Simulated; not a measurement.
## One crystal, many levels of theory: Te2Mo (layers cut from the bulk crystal)

Aim: the gap of Te2Mo (layers cut from the bulk crystal) at several levels of theory on one structure, with the time that each takes.

Main program and level: unnamed code; density functionals, hybrids and G0W0, plane waves, PAW.

## (1) The structure

The cell holds 6 atoms: 4 Te and 2 Mo. Its edges and angles: a = 3.439 Å, b = 3.439 Å, c = 43.800 Å, α = 90.0°, β = 90.0°, γ = 120.0°. It derives from Te2Mo. Regions: layer 1, 3 atoms (2 Te and 1 Mo); layer 2, 3 atoms (2 Te and 1 Mo). Vacuum lies along c.

The structure was relaxed with PBEsol-D3(BJ). At the settings of the band run the largest force is still 0.12 eV/Å. The runs that relaxed it are not among those shown. Spin-orbit coupling is left out unless a step names it. The Coulomb interaction is cut off across the vacuum.

The logs state that the PAW files were generated under PBE.

## (2) PBEsol on the 6×6×1 mesh

Levels along a band path and on the mesh show where this functional puts the band edges.

This step: DFT, PBEsol, plane waves, PAW; PAW set soft_1.

The input, input.yaml:

```yaml
crystal:
  lattice:
    - [3.4390311384, 0.0, 0.0]
    - [-1.7195155692, 2.9782883303, 0.0]
    - [0.0, 0.0, 43.8]
  atoms:
    - { symbol: Te, position: [0.3333333333, 0.6666666667, 0.3824154895] }
    - { symbol: Mo, position: [0.6666666667, 0.3333333333, 0.4238373024] }
    - { symbol: Te, position: [0.3333333333, 0.6666666667, 0.4653428773] }
    - { symbol: Te, position: [0.6666666667, 0.3333333333, 0.5346571227] }
    - { symbol: Mo, position: [0.3333333333, 0.6666666667, 0.5761626976] }
    - { symbol: Te, position: [0.6666666667, 0.3333333333, 0.6175845105] }
  periodic: [true, true, false]
kpoints:
  mp_grid: { grid: [6, 6, 1] }
  band_path:
    path:
      - [0, 0, 0]
      - [0.5, 0, 0]
      - [0.3333333333333, 0.3333333333333, 0]
      - [0, 0, 0]
    npoints: 10
hamiltonian:
  xc: pbesol
  pseudopotentials: { kind: paw, paw: { folder: soft_1 }, xc_functional: pbe }
scf:
  occupations: { method: fermi_dirac, width: 0.02 }
  n_extra_bands: 6
output:
  eigenvalues: true
  forces: true
  stress: true
  write_density: true
  write_potential: true
  elf: true
  volumetric_format: npy
```

Started as:

```console
dft run input.yaml --threads 2 --pin off --max-ram 73728MiB --backend cuda --events-out ev --progress --plain --runs-dir out --devices 1 --max-vram 13GiB
```

Numbers of over 12 decimals in the logs are rounded to 6 here.

Output:

```text
scf.n_extra_bands = 6 over 46 filled bands (N_el = 92.0): the run solves 52 bands
GPUs: using 1 of 1 available (devices: 1).
Engine: dft, x86_64-unknown-linux-gnu
Pseudopotentials: kind: paw
Pseudopotential: Te, paw, valence charge 16, recommended cutoff 420 eV (normal), soft_1/Te.paw
Pseudopotential: Mo, paw, valence charge 14, recommended cutoff 420 eV (normal), soft_1/Mo.paw
Functional definition: PBEsol
  exchange = pbesol_x
  correlation = pbesol_c
device memory: the entry about to start is reckoned to put 4.1 GiB on a device that reports 41.3 GiB free (of which the cap on the GPU budget leaves the run 13.0 GiB)
GPU FFT provider: cuFFT
GPU libraries: cuBLAS 13.8.2, cuFFT 12.4.0, cuSOLVER 12.3.4
Crystal: 6 atoms, lattice volume = 448.618 Å³
Basis set: ecut = 420 eV, 8715 PW (Γ), exchange–correlation on 48×48×600 points (8 copies of the dense FFT grid, shifted against one another)
Bands: 52, of which v1, the nominal top of the filled ones, is band 46 counted from 1 (45 counted from 0)
Symmetry: 12 space group operations
Space group: P-3m1 (ITA 164), of the structure as read, at distance tolerance 7.7e-5 Å
k-points: 7 of 36
Non-local potential: Te, projectors of the file, l = 0: 2, l = 1: 2, l = 2: 2, l = 3: 1
Non-local potential: Mo, projectors of the file, l = 0: 3, l = 1: 2, l = 2: 2, l = 3: 1
PAW form: soft (Blöchl's): semilocal exchange-correlation on the pseudo side does not see the compensation charge
PAW frozen core: Te, regenerated for the run's functional, and the local potential with it (the file was generated under x = pbe(κ = 0.804, μ = 0.219515), c = pbe(β = 0.066725))
PAW frozen core: Mo, regenerated for the run's functional, and the local potential with it (the file was generated under x = pbe(κ = 0.804, μ = 0.219515), c = pbe(β = 0.066725))
PAW one-centre angular grid: Te, 590 points (default); XC on 64 Gauss nodes
PAW one-centre angular grid: Mo, 590 points (default); XC on 64 Gauss nodes
Initial density: superposition of atomic densities (neutral atoms: chi_scale 0, normalization atom)
Initial wavefunctions: pseudopotential atomic-orbital guess
GPU buffer pool allocated for 172800 grid points (all kernels)
GPU transforms: local potential and band sums: pruned to the plane-wave sphere, on 24×24×300
Functional: x = pbesol(κ = 0.804, μ = 0.123457), c = pbesol(β = 0.046)
SCF iter   1: F=—  HF=-37404.383026 eV  |F-HF|=—  |Δ(HF+E_count)|=         —  Δρ=2.80e-2  dr2=4.67e0  ethr=3.10e-3  ⟨swp⟩=14.7  Hψ=2304  notcnv=0
preconditioner: auto → Resta (q_TF=auto, 2.095 Å⁻¹)  ε∞=3.3  [insulator: Δε(μ)=0.834 eV  Ē_g=6.994 eV  σ=0.020 eV  W_gap=1.00  n_scr=28 (ndim 8)  ℏωp=10.5 eV  f_vac=0.672  D(μ)=0.00/eV (n_scr^D=0)  ε∞_Penn≈3.3  vacuum switching on, ρ_ref=3.5e-3 e/Å³]
SCF iter   2: F=—  HF=-37403.325712 eV  |F-HF|=—  |Δ(HF+E_count)|=    1.06e0  Δρ=1.21e-2  dr2=2.57e0  ethr=3.10e-3  ⟨swp⟩=3.7  Hψ=766  notcnv=0  defer=10
SCF iter   3: F=—  HF=-37403.091558 eV  |F-HF|=—  |Δ(HF+E_count)|=   2.34e-1  Δρ=1.00e-2  dr2=7.43e-1  ethr=2.79e-3  ⟨swp⟩=3.6  Hψ=571  notcnv=0  defer=10
SCF iter   4: F=—  HF=-37402.986456 eV  |F-HF|=—  |Δ(HF+E_count)|=   1.05e-1  Δρ=3.28e-3  dr2=5.39e-2  ethr=8.08e-4  ⟨swp⟩=2.7  Hψ=632  notcnv=0  defer=10
SCF iter   5: F=—  HF=-37402.979034 eV  |F-HF|=—  |Δ(HF+E_count)|=   7.42e-3  Δρ=6.54e-4  dr2=4.17e-3  ethr=5.86e-5  ⟨swp⟩=4.3  Hψ=889  notcnv=0  defer=10
SCF iter   6: F=—  HF=-37402.979062 eV  |F-HF|=—  |Δ(HF+E_count)|=   2.75e-5  Δρ=3.56e-4  dr2=3.09e-3  ethr=4.53e-6  ⟨swp⟩=3.6  Hψ=634  notcnv=0  defer=10
SCF iter   7: F=—  HF=-37402.978991 eV  |F-HF|=—  |Δ(HF+E_count)|=   7.10e-5  Δρ=2.06e-4  dr2=2.35e-4  ethr=3.36e-6  ⟨swp⟩=3.1  Hψ=555  notcnv=0  defer=10
SCF iter   8: F=—  HF=-37402.978722 eV  |F-HF|=—  |Δ(HF+E_count)|=   2.69e-4  Δρ=4.47e-5  dr2=4.59e-5  ethr=2.55e-7  ⟨swp⟩=4.4  Hψ=899  notcnv=0  defer=10
SCF iter   9: F=—  HF=-37402.979192 eV  |F-HF|=—  |Δ(HF+E_count)|=   4.70e-4  Δρ=2.16e-5  dr2=5.13e-6  ethr=4.99e-8  ⟨swp⟩=2.6  Hψ=491  notcnv=0  defer=10
SCF iter  10: F=—  HF=-37402.979192 eV  |F-HF|=—  |Δ(HF+E_count)|=   5.83e-7  Δρ=4.30e-6  dr2=2.87e-7  ethr=5.58e-9  ⟨swp⟩=3.6  Hψ=796  notcnv=0  defer=10
SCF iter  11: F=-37402.979192 eV  HF=-37402.979192 eV  |F-HF|=5.14e-9  |Δ(HF+E_count)|=   4.59e-8  Δρ=1.21e-6  dr2=1.95e-8  ethr=1.09e-10  ⟨swp⟩=28.6  Hψ=4159  notcnv=0
SCF 1 converged in 11 iterations: F = -37402.979192 eV  dr2 = 1.95e-8
[...]
device memory: the entry about to start is reckoned to put 2.9 GiB on a device that reports 41.2 GiB free (of which the cap on the GPU budget leaves the run 13.0 GiB)
NSCF: frozen V_eff on 31 k-points
WARN: The output density's exchange-correlation potential varies sharply where the density is thin. Do not read a vacuum level from v_tot or v_xc, or from such a field of the output density. On a cell that repeats whose density bears no net charge and no dipole along the vacuum's axis use v_es (v_loc + v_h of the components); under efield.dipole_correction with no amplitude use v_es + v_field, which holds any externa [...]
SCF converged after 11 iterations
Free energy (F): -37402.979192 eV
Harris-Foulkes:  -37402.979192 eV  (|F-HF|=5.14e-9)
Internal energy: -37402.979192 eV  (E = F + TS)
E sigma→0 (E₀):  -37402.979192 eV
Fermi energy:    -4.225286 eV
--- Per-component energies (eV) ---
  E_band       = -2725.310545
  E_kinetic    = 1543.510235
  E_local      = -508244.782238  (includes V_loc(G=0)·N_el)
  E_nonlocal   = 579.032624
  E_hartree    = 253080.101470
  E_xc         = -839.660358
  E_vxc        = -850.306119  (∫ρ·V_xc dr)
  E_paw        = -24687.136847  (= ΣΔE_a)
  E_vpaw       = -1912.994675  (= ΣTr[D̂ρ^β])
  E_aug_tail   = 0.000444  (compensation charges beyond the density's cutoff)
  E_ewald      = 241164.037632
  E_core_change = 1.917845  (= ΣΔE_core)
  E_smearing   = -0.000000  (= −TS)
  E_closure    = 0.000000  (closes the sum)
  Σ components = -37402.979192   (vs F -37402.979192, Δ=0.00e0)
--- Forces (eV/Å), atoms counted from 1 ---
  atom   1  Te    -0.00000000     0.00000000    -0.11773304
  atom   2  Mo    -0.00000000    -0.00000000    -0.08516375
  atom   3  Te     0.00000000     0.00000000    -0.03937056
  atom   4  Te     0.00000000    -0.00000000     0.03937056
  atom   5  Mo    -0.00000000     0.00000000     0.08516375
  atom   6  Te     0.00000000    -0.00000000     0.11773304
  max |Σ_I F_I| component: 3.24e-17 eV/Å
--- 2D stress c σ (N/m, compression-positive) ---
        4.498844       0.000000       0.000000
        0.000000       4.498844       0.000000
        0.000000       0.000000       0.000000
  P = ½ c Tr σ = 4.4988 N/m
--- Band table (eV; the first three rows and the last of 7) ---
  k-point 0: bands = [... 42 lower, -5.6635, -5.6310, -5.6310, -4.5846, -1.6004 (-1.6004°), -1.6004 (-1.6004°), -1.4182, -1.4182, ... 2 higher]
  k-point 1: bands = [... 42 lower, -5.9242, -5.6845, -5.6575, -5.0454, -2.7771, -2.6589, -2.4680, -2.3253, ... 2 higher]
  k-point 2: bands = [... 42 lower, -6.0456, -5.8760, -5.4425, -5.3026, -3.4843, -3.1610, -3.0701, -2.8456, ... 2 higher]
  k-point 6: bands = [... 42 lower, -6.7026, -6.7026, -5.0391, -4.8098, -3.5502, -3.5502, -3.5195, -2.7922, ... 2 higher]
  ° read free of the cell's end (the report's vacuum.weakly_bound_levels)
```

It took 8.2 s on 1 × NVIDIA H100 80GB HBM3 (shared by 6 runs) with 2 threads of AMD EPYC 7R13 (Zen 3), shared host; peak memory 1.1 GiB; 7.2 s of CPU time.

This step gave:

| Property | Result |
| --- | --- |
| filled bands | 46 |
| gap | 0.6483 eV |
| valence top at | Γ |
| conduction bottom at | k = (0.200, 0.200, 0.000) |
| least direct gap | 1.260 eV |
| cell height | 43.8 Å |
| thickness between outer atoms | 10.30 Å |
| ionisation potential (top face) | 4.585 eV |
| electron affinity (top face) | 3.936 eV |

Over mesh and path the gap is 0.648 eV, from k = Γ to k = (0.200, 0.200, 0.000). The least direct gap found is 1.260 eV, at k = (0.333, 0.333, 0.000). On the 6×6×1 mesh alone the same run gives 0.754 eV, so that mesh misses an edge of PBEsol: 0.754 − 0.648 = +0.106 eV. The program's warnings for this run: xc potential rough in thin density.

## (3) PBEsol+SOC on the 6×6×1 mesh

This run has two-component orbitals with spin-orbit coupling.

This step: DFT, PBEsol with spin-orbit coupling, plane waves, PAW; PAW set soft_1.

Edit input.yaml of step 2 so:

```diff
@@ -17,13 +17,16 @@
     path:
-      - [0, 0, 0]
-      - [0.5, 0, 0]
-      - [0.3333333333333, 0.3333333333333, 0]
-      - [0, 0, 0]
-    npoints: 10
+      - [0.0, 0.0, 0.0]
+      - [0.5, 0.0, 0.0]
+      - [0.3333333333, 0.3333333333, 0.0]
+      - [0.2, 0.2, 0.0]
+    npoints: 1
 hamiltonian:
   xc: pbesol
-  pseudopotentials: { kind: paw, paw: { folder: soft_1 }, xc_functional: pbe }
+  pseudopotentials: { kind: paw_fr, paw: { folder: soft_1 }, xc_functional: pbe }
 scf:
   occupations: { method: fermi_dirac, width: 0.02 }
-  n_extra_bands: 6
+  n_extra_bands: 12
+magnetization:
+  noncollinear: true
+  spin_orbit: true
 output:
@@ -32,5 +35 @@
   stress: true
-  write_density: true
-  write_potential: true
-  elf: true
-  volumetric_format: npy
```

Output:

```text
[...]
GPUs: using 1 of 1 available (devices: 1).
[...]
non-collinear run that drives no moment, with spin-orbit: no starting moment large enough to seed its density (crystal.atoms[].spin), no starting occupations that ask for one, no magnetisation constraint and no magnetic field, so the semilocal B_xc is pinned to zero
[...]
GPU FFT provider: cuFFT
GPU libraries: cuBLAS 13.8.2, cuFFT 12.4.0, cuSOLVER 12.3.4
Crystal: 6 atoms, lattice volume = 448.618 Å³
Basis set: ecut = 420 eV, 8715 PW (Γ), exchange–correlation on 48×48×600 points (8 copies of the dense FFT grid, shifted against one another)
Bands: 104, of which v1, the nominal top of the filled ones, is band 92 counted from 1 (91 counted from 0)
Symmetry: 12 space group operations + 12 with time reversal
[...]
k-points: 7 of 36
[...]
atom   4  Te    -0.00000000    -0.00000000     0.02797079
  atom   5  Mo     0.00000000     0.00000000     0.08566947
  atom   6  Te     0.00000000    -0.00000000     0.12983346
  max |Σ_I F_I| component: 3.01e-17 eV/Å
--- 2D stress c σ (N/m, compression-positive) ---
        4.593790       0.000000       0.000000
        0.000000       4.593790       0.000000
        0.000000       0.000000       0.000000
  P = ½ c Tr σ = 4.5938 N/m
--- Band table (eV; the first three rows and the last of 7) ---
  k-point 0: bands = [... 88 lower, -5.5009, -5.5009, -4.5704, -4.5704, -1.9329 (-1.9329°), -1.9329 (-1.9329°), -1.7687 (-1.7687°), -1.7687 (-1.7687°), ... 8 higher]
  k-point 1: bands = [... 88 lower, -5.5482, -5.5482, -5.0182, -5.0182, -2.7995, -2.7995, -2.6898, -2.6898, ... 8 higher]
  k-point 2: bands = [... 88 lower, -5.3938, -5.3938, -5.2659, -5.2659, -3.4617, -3.4617, -3.1606, -3.1606, ... 8 higher]
  k-point 6: bands = [... 88 lower, -5.0575, -5.0575, -4.7497, -4.7497, -3.5595, -3.5595, -3.5576, -3.5576, ... 8 higher]
  ° read free of the cell's end (the report's vacuum.weakly_bound_levels)
[key lines of the parts left out:]
SCF converged after 12 iterations
Magnetization: |M| = 0.0000 μB,  M = (+0.0000, +0.0000, +0.0000) μB
Free energy (F): -37415.863011 eV
Fermi energy:    -4.206939 eV
```

Elapsed: 7.8 s, on 1 × NVIDIA H100 80GB HBM3 (shared by 6 runs) with 2 threads; peak memory 1.2 GiB.

This step gave:

| Property | Result |
| --- | --- |
| gap | 0.6569 eV |
| valence top at | Γ |
| conduction bottom at | k = (0.200, 0.200, 0.000) |
| least direct gap | 1.190 eV |
| cell height | 43.8 Å |
| thickness between outer atoms | 10.30 Å |
| ionisation potential (top face) | 4.570 eV |
| electron affinity (top face) | 3.913 eV |

Over mesh and listed points the gap is 0.657 eV, from k = Γ to k = (0.200, 0.200, 0.000). The least direct gap found is 1.190 eV, at k = (0.333, 0.333, 0.000). On the 6×6×1 mesh alone the same run gives 0.763 eV, so that mesh misses an edge of PBEsol+SOC: 0.763 − 0.657 = +0.106 eV. PBEsol+SOC against PBEsol: 0.657 − 0.648 = +0.009 eV, with the same mesh, set of files (read in its fully relativistic form for the spin-orbit run) and cutoff, and both edges at the same k points. The spin-orbit run sees mesh and listed points alone, so its gap is an upper bound: the coupling can move an edge off these points, and the change over the zone, its sign included where it is small, is not known.

## (4) HSE06 on the 6×6×1 mesh

HSE06 mixes in a quarter of exact exchange at short range.

This step: DFT, HSE06, plane waves, PAW; PAW set soft_1.

Edit input.yaml of step 3 so:

```diff
@@ -23,13 +23,8 @@
 hamiltonian:
-  xc: pbesol
-  pseudopotentials: { kind: paw_fr, paw: { folder: soft_1 }, xc_functional: pbe }
+  xc: hse06
+  pseudopotentials: { kind: paw, paw: { folder: soft_1 } }
 scf:
-  occupations: { method: fermi_dirac, width: 0.02 }
-  n_extra_bands: 12
-magnetization:
-  noncollinear: true
-  spin_orbit: true
+  occupations: { method: fixed }
+  n_extra_bands: 6
 output:
   eigenvalues: true
-  forces: true
-  stress: true
```

Output:

```text
[...]
GPUs: using 1 of 1 available (devices: 1).
[...]
davidson cushion auto → on  (no smearing: the cushion is to keep the highest requested band from converging to the state above it; pin scf.eigensolver.cushion to override)
[...]
GPU FFT provider: cuFFT
GPU libraries: cuBLAS 13.8.2, cuFFT 12.4.0, cuSOLVER 12.3.4
Crystal: 6 atoms, lattice volume = 448.618 Å³
Basis set: ecut = 420 eV, 8715 PW (Γ)
[...]
k-point 0: bands = [... 42 lower, -6.0503, -6.0110, -6.0110, -4.8292, -1.2582, -1.2582, -1.0547, -1.0547, ... 2 higher]
  k-point 1: bands = [... 42 lower, -6.3454, -6.0882, -6.0435, -5.3560, -2.4855, -2.3636, -2.1376, -2.0110, ... 2 higher]
  k-point 2: bands = [... 42 lower, -6.4717, -6.2856, -5.8365, -5.6786, -3.2438, -2.8978, -2.8492, -2.6046, ... 2 higher]
  k-point 6: bands = [... 42 lower, -7.2684, -7.2684, -5.2988, -5.0520, -3.3286, -3.3286, -3.3108, -2.4998, ... 2 higher]
  the weakly bound empty levels are not read free of the cell's end (exact_exchange)
[key lines of the parts left out:]
Free energy (F): -37855.407859 eV
Fermi energy:    -4.829169 eV
```

Elapsed: 34 s, on 1 × NVIDIA H100 80GB HBM3 (shared by 6 runs) with 2 threads; peak memory 2 GiB.

Numbers from this step:

| Item | Value |
| --- | --- |
| gap | 1.051 eV |
| valence top at | Γ |
| conduction bottom at | k = (0.200, 0.200, 0.000) |
| least direct gap | 1.723 eV |
| ionisation potential (top face) | 4.829 eV |
| electron affinity (top face) | 3.778 eV |
| exact-exchange fraction | 0.25 |

Over mesh and listed points the gap is 1.051 eV, from k = Γ to k = (0.200, 0.200, 0.000). The least direct gap found is 1.723 eV, at k = (0.333, 0.333, 0.000). On the 6×6×1 mesh alone the same run gives 1.172 eV, so that mesh misses an edge of HSE06: 1.172 − 1.051 = +0.121 eV. HSE06 against PBEsol: 1.051 − 0.648 = +0.403 eV, with the same mesh, files and cutoff, and both edges at the same k points.

## (5) G0W0@PBEsol, 6×6×1 mesh, 596 empty bands, screening to 70 eV, PAW set soft_1 files

G0W0 replaces the xc potential by a self-energy built once from the orbitals of the start. Levels are corrected in the window of bands that the input names, at points of the mesh.

This step: G0W0 on PBEsol, plane waves, PAW; PAW set soft_1.

Edit input.yaml of step 4 so:

```diff
@@ -15,16 +15,13 @@
   mp_grid: { grid: [6, 6, 1] }
-  band_path:
-    path:
-      - [0.0, 0.0, 0.0]
-      - [0.5, 0.0, 0.0]
-      - [0.3333333333, 0.3333333333, 0.0]
-      - [0.2, 0.2, 0.0]
-    npoints: 1
 hamiltonian:
-  xc: hse06
-  pseudopotentials: { kind: paw, paw: { folder: soft_1 } }
+  xc: pbesol
+  pseudopotentials: { kind: paw, paw: { folder: soft_1 }, xc_functional: pbe }
 scf:
   occupations: { method: fixed }
-  n_extra_bands: 6
-output:
-  eigenvalues: true
+  convergence: { dr2_threshold: 1.0e-10 }
+gw:
+  n_empty_bands: 596
+  ecut_chi: 70.0
+  qp_bands: [v2, c2]
+  qp_kpoints: band_edges
+  screening: { model: contour_deformation }
```

Output:

```text
GPUs: using 1 of 1 available (devices: 1).
[...]
GPU FFT provider: cuFFT
GPU libraries: cuBLAS 13.8.2, cuFFT 12.4.0, cuSOLVER 12.3.4
Crystal: 6 atoms, lattice volume = 448.618 Å³
Basis set: ecut = 420 eV, 8715 PW (Γ)
Bands: 56, of which v1, the nominal top of the filled ones, is band 46 counted from 1 (45 counted from 0)
Symmetry: 12 space group operations
[...]
k-points: 7 of 36
[...]
1    48     -2.6587   -12.8326    -3.7954   -17.1378  0.7163    -2.1379    -2.1489  root
[...]
6    45     -5.0389   -17.7370     0.4808   -17.4480  0.7106    -4.8480    -4.8471  root
     6    46     -4.8096   -18.2285     0.3238   -18.1615  0.7106    -4.5541    -4.5528  root
     6    47     -3.5500   -15.3228    -3.8789   -19.8561  0.7042    -2.8794    -2.8956  root
     6    48     -3.5500   -15.3228    -3.8789   -19.8561  0.7042    -2.8794    -2.8956  root
[key lines of the parts left out:]
SCF converged after 14 iterations
Free energy (F): -37402.979187 eV
Fermi energy:    -4.584374 eV
```

Elapsed: 47 s, on 1 × NVIDIA H100 80GB HBM3 (shared by 6 runs) with 2 threads; peak memory 2.4 GiB.

This step gave:

| Quantity | Value |
| --- | --- |
| bands summed | 642 |
| plane waves in the screening matrix | 629 |
| G0W0 gap over the corrected points | 1.100 eV |
| k of the valence top | 0, 0, 0 |
| k of the conduction bottom | 0.1667, 0.1667, 0 |
| starting gap on the mesh | 0.7545 eV |
| Z at the valence top | 0.7339 |
| Z at the conduction bottom | 0.7294 |
| least direct G0W0 gap over the corrected points | 1.657 eV |

Over all 7 irreducible mesh points the G0W0 gap is 1.100 eV, from k = Γ to k = (0.167, 0.167, 0.000). The PBEsol gap of this run on the mesh is 0.754 eV. The two states that bound the G0W0 gap lie that far apart at the start, so the correction of the gap is 1.100 − 0.754 = +0.346 eV.

[end of part 1 of 2]

[Paths, hosts, dates, memory and timing lines, banners, echoed tables and standing remarks are left out of the program output.]

[Logs are printed without paths, hosts, clocks, repeated set-up lines and the standing remarks that a program may print on its own settings, such as how far it seeks lower states.]

[Runs of the session that timed out or met a known fault of the program may be left out.]

[Cells called generated may have been cut or substituted from an entry of the Crystallography Open Database or the Materials Project.]

[Hosts, paths, dates, database ids (printed as entryN), source tags and the programs' standing remarks are cut or masked in the printed files.]
